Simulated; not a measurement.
# Magnetic state of MnS (Alabandite) from several starts, part 2 of 2

Does MnS (Alabandite) prefer parallel or opposed moments?

Plane-wave spin-polarised DFT; first run at PBEsol with U = 4 eV on Mn d; each input names its own settings.

So far, largest site moment (μB): step 2 (start 1: ferro +) 4.50; step 3 (start 2: antiferro q=(0,1/2,1/2) +−) 4.48; step 4 (run 3 (antiferro q=(0,0,1/2) +−)) 4.42.

## 5. Start 4: antiferro q=(0,1/2,1/2) +−

Level of this step: PBEsol with U = 4 eV on Mn d; plane-wave spin-polarised DFT, collinear, default PAW files, self-consistent single point.

An open shell under U can end in several orbital states, so this order is run again from the occupation matrices of the lowest run so far.

Contents of input.yaml:

```yaml
crystal:
  lattice:
    - [0.0, 2.6118, 2.6118]
    - [5.2236, 0.0, 5.2236]
    - [5.2236, 2.6118, 2.6118]
  atoms:
    - { symbol: Mn, position: [0.0, 0.0, 0.0], spin: 4.5 }
    - { symbol: Mn, position: [0.0, 0.5, 0.0], spin: -4.5 }
    - { symbol: S, position: [0.5, 0.0, 0.5] }
    - { symbol: S, position: [0.5, 0.5, 0.5] }
magnetization:
  spin_polarized: true
kpoints:
  mp_grid: { grid: [10, 5, 10] }
hamiltonian:
  xc: pbesol
  hubbard:
    occupation_matrices:
      a0_more:
        matrix:
          - [0.99, 0.0002, 0.0002, 0.0, -0.0004]
          - [0.0002, 0.9969, 0.0, 0.0003, 0.0]
          - [0.0002, 0.0, 0.9969, -0.0003, 0.0]
          - [0.0, 0.0003, -0.0003, 0.99, 0.0]
          - [-0.0004, 0.0, 0.0, 0.0, 0.9969]
      a0_less:
        matrix:
          - [0.1193, -0.0006, -0.0006, 0.0, 0.0011]
          - [-0.0006, 0.0257, 0.0, -0.001, 0.0]
          - [-0.0006, 0.0, 0.0257, 0.001, 0.0]
          - [0.0, -0.001, 0.001, 0.1193, 0.0]
          - [0.0011, 0.0, 0.0, 0.0, 0.0257]
    sites:
      - { site: 0, l: d, u_eff: 4.0, starting_ns: [{ spin: up, occupation_matrix: a0_more }, { spin: down, occupation_matrix: a0_less }] }
      - { site: 1, l: d, u_eff: 4.0, starting_ns: [{ spin: up, occupation_matrix: a0_less }, { spin: down, occupation_matrix: a0_more }] }
scf:
  occupations: { method: fermi_dirac, width: 0.1 }
  lower_state_search: "off"
checkpoint:
  write: ground.run
  compress: false
  write_wavefunctions: false
  write_every: 100000
```

Started as:

```sh
$ dft run input.yaml --threads 4 --pin off --max-ram 8192MiB --backend cpu --events-out ev --progress --plain --runs-dir out
```

Numbers of over 12 decimals in the logs are rounded to 6 here.

What it wrote:

```text
[...]
Crystal: 4 atoms, lattice volume = 71.266 Å³
Basis set: ecut = 420 eV, 1417 PW (Γ)
Bands: 31, of which v1, the nominal top of the filled ones, is band 21 counted from 1 (20 counted from 0)
Symmetry: 2 space group operations
k-points: 252 of 500
[...]
Starting moments: Σ|m| = 9 μB on 2 of 4 sites
[...]
Free energy (F): -9507.329948 eV
[...]
Internal energy: -9507.329575 eV  (E = F + TS)
E sigma→0 (E₀):  -9507.329762 eV
Entropy (-TS):   -0.000373 eV (-0.093 meV/atom)
Fermi energy:    10.438669 eV
[...]
--- Specified on-site occupations, and those of the state reported ---
  electrons in the specified blocks: 10.5728 specified, 10.5161 found
[...]
Occupation matrices written to <dir>
[key lines of the parts left out:]
SCF converged after 11 iterations
Magnetization: 0.0000 μB (21.0000 up, 21.0000 down)
```

It took 10 s on 4 threads of Arm Neoverse V1, shared host; peak memory 1 GiB; 40 s of CPU time.

The run ends antiferromagnetic, with moments up to 4.48 μB, 8.09 meV an atom below the first run in free energy.

It ends on the same state as the earlier run of this order.

## 6. Order 5, typed as ferro +

An open shell under U can end in several orbital states, so this order is run again from the occupation matrices of the lowest run so far.

Changes to input.yaml since step 5:

```diff
@@ -3,8 +3,6 @@
     - [0.0, 2.6118, 2.6118]
-    - [5.2236, 0.0, 5.2236]
-    - [5.2236, 2.6118, 2.6118]
+    - [2.6118, 0.0, 2.6118]
+    - [2.6118, 2.6118, 0.0]
   atoms:
     - { symbol: Mn, position: [0.0, 0.0, 0.0], spin: 4.5 }
-    - { symbol: Mn, position: [0.0, 0.5, 0.0], spin: -4.5 }
-    - { symbol: S, position: [0.5, 0.0, 0.5] }
     - { symbol: S, position: [0.5, 0.5, 0.5] }
@@ -13,3 +11,3 @@
 kpoints:
-  mp_grid: { grid: [10, 5, 10] }
+  mp_grid: { grid: [10, 10, 10] }
 hamiltonian:
@@ -34,3 +32,2 @@
       - { site: 0, l: d, u_eff: 4.0, starting_ns: [{ spin: up, occupation_matrix: a0_more }, { spin: down, occupation_matrix: a0_less }] }
-      - { site: 1, l: d, u_eff: 4.0, starting_ns: [{ spin: up, occupation_matrix: a0_less }, { spin: down, occupation_matrix: a0_more }] }
 scf:
```

What it wrote:

```text
[...]
Crystal: 2 atoms, lattice volume = 35.633 Å³
Basis set: ecut = 420 eV, 725 PW (Γ)
Bands: 17, of which v1, the nominal top of the filled ones, is band 11 counted from 1 (10 counted from 0)
Symmetry: 4 space group operations
k-points: 282 of 1000
[...]
Starting moments: Σ|m| = 4.5 μB on 1 of 2 sites
[...]
Free energy (F): -4753.648793 eV
[...]
Internal energy: -4753.648410 eV  (E = F + TS)
E sigma→0 (E₀):  -4753.648602 eV
Entropy (-TS):   -0.000383 eV (-0.192 meV/atom)
Fermi energy:    10.441072 eV
[...]
--- Specified on-site occupations, and those of the state reported ---
  electrons in the specified blocks: 5.2864 specified, 5.2526 found
[...]
Occupation matrices written to <dir>
[key lines of the parts left out:]
SCF converged after 10 iterations
Magnetization: 4.9997 μB (12.9999 up, 8.0001 down)
```

Run time: 6.2 s. Hardware: 4 threads; peak memory 0.56 GiB; 23 s of CPU time.

The run ends ferromagnetic, with moments up to 4.50 μB.

It ends on the same state as the earlier run of this order.

## 7. The states side by side

Lowest of the starts tried; no proof of the ground state. Ranking, by row:

```
               typed order        final state  order kept  energy over the lowest (meV an atom)  energy (meV a magnetic atom)  largest moment (μB)  net moment (μB a cell)  atoms
  antiferro q=(0,0,1/2) +-  antiferromagnetic         yes                                     0                             0                4.417                       0      4
antiferro q=(0,1/2,1/2) +-  antiferromagnetic         yes                                 16.91                         33.81                4.476                       0      4
                   ferro +      ferromagnetic         yes                                    25                         49.99                4.498                       5      2
```

## 8. Do the couplings give these energies?

Couplings from a run on the lowest state (constrained moments), the nearest shells, then any above a tenth of the largest J:

```
 pair  distance (Å)  mean J (meV)  range within the shell (meV)
Mn–Mn          3.69        -0.563                         0.049
Mn–Mn          5.22         -2.35                             0
Mn–Mn          6.40        -0.100                         0.020
Mn–Mn          7.39        -0.241                         0.016
Mn–Mn          8.26       -0.0816                             0
Mn–Mn          9.05       -0.0228                             0
Mn–Mn          9.77        5.4e-4                             0
Mn–Mn         10.45        0.0170                             0
```

With E = −Σ J e·e over ordered pairs, summed pair by pair out to 11.08 Å, the orders cost (meV a magnetic atom):

```
               typed order  self-consistent  from the couplings
  antiferro q=(0,0,1/2) +-              0.0                 0.0
antiferro q=(0,1/2,1/2) +-             33.8                24.8
                   ferro +             50.0                39.8
```

## 9. Summary of results

| Property | Result |
| --- | --- |
| lowest state found | antiferromagnetic (typed antiferro q=(0,0,1/2) +−) |
| largest site moment in that state | 4.42 μB |
| net moment a cell in that state | 0 μB |
| next state | antiferromagnetic, 33.8 meV a magnetic atom higher |

In words: Of the runs that finished, the antiferromagnetic state from the start «antiferro q=(0,0,1/2) +−» lies lowest, with moments up to 4.42 μB, 34 meV a magnetic atom below the next, another antiferromagnetic state. The moments on Mn change by no more than 2 % between the orders, so they keep their size. The couplings rank the orders as the self-consistent runs do; the largest miss is 10.2 meV, on an order at 50.0 meV.

What this leaves open: Only 3 distinct end states were reached, which is no proof of the ground state: further patterns and wavevectors are not in the ranking. The cell is a database entry; whether it is the phase that this substance takes at low temperature was not checked, so the results belong to this structure alone. The program's own search for lower states was off in the run that this rests on.

[Logs and program files are shortened in this print: banners, set-up blocks, solver, clock and traceback lines can be left out without a mark of their own.]

[Logs are printed without paths, hosts, clocks, repeated set-up lines and the standing remarks that a program may print on its own settings, such as how far it seeks lower states.]

[Hosts, paths, dates, database ids (printed as entryN), source tags and the programs' standing remarks are cut or masked in the printed files.]

[Where a cell is said to come from a database of computed structures, the database is the Materials Project.]
